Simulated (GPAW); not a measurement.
# Calculated records

How the form of the self-energy moves the gap of CuBiSeO (P4/nmm). It takes space group P4/nmm (No. 129, tetragonal). The conventional cell has a = 3.950 Å, b = 3.950 Å, c = 9.068 Å, α = 90.00°, β = 90.00°, γ = 90.00°. Nearest to Cu lie 4 Se at 2.52 Å and 4 Cu at 2.79 Å. Nearest to Bi lie 4 O at 2.35 Å and 4 Se at 3.27 Å. Nearest to Se lie 4 Cu at 2.52 Å and 4 Bi at 3.27 Å. O has 4 Bi at 2.35 Å nearest. Farther neighbours and most contacts between anions are not listed. The calculation used DFT, LDA, plane waves, PAW (and 3 further levels or steps) in GPAW 26.7.0, with cutoff 600 eV, GPAW PAW setups 1.2.1 data release, 4×4×2 k-mesh, nbands 918 in one of its runs. The G0W0, Godby-Needs plasmon pole is 0.712 eV and the one-shot HSE06 is 1.546 eV. The one-shot PBE0 is 2.221 eV. The G0W0, full frequency, Hilbert transform is 0.746 eV. It took 5 runs, 31 min in all on 4 MPI ranks of Intel Xeon Platinum 8488C (Sapphire Rapids), shared host (the runs of this entry). One-shot HSE06: +0.834 eV against G0W0, Godby-Needs plasmon pole. One-shot PBE0: +1.509 eV against G0W0, Godby-Needs plasmon pole. The cell and positions are those that the Materials Project relaxed with its own functionals (PBE, PBE+U or r2SCAN), kept fixed. Limits: no spin polarisation; no spin-orbit coupling. Bands and cutoff are finite, so the gap is not at the basis limit. The miss can reach some tenths of an eV and take either sign; the mesh is an error of its own. The 4×4×2 mesh is coarse for this cell, which bears on the long-range parts of exchange and screening. With atoms this heavy and so narrow a gap, spin-orbit coupling can invert the bands. These scalar-relativistic gaps are then model values, not to be set against experiment, and a spin-orbit change taken from DFT can't simply be added.

[Runs of the session that timed out or met a known fault of the program may be left out.]

[Hosts, paths, dates, database ids (printed as entryN), source tags and the programs' standing remarks are cut or masked in the printed files.]
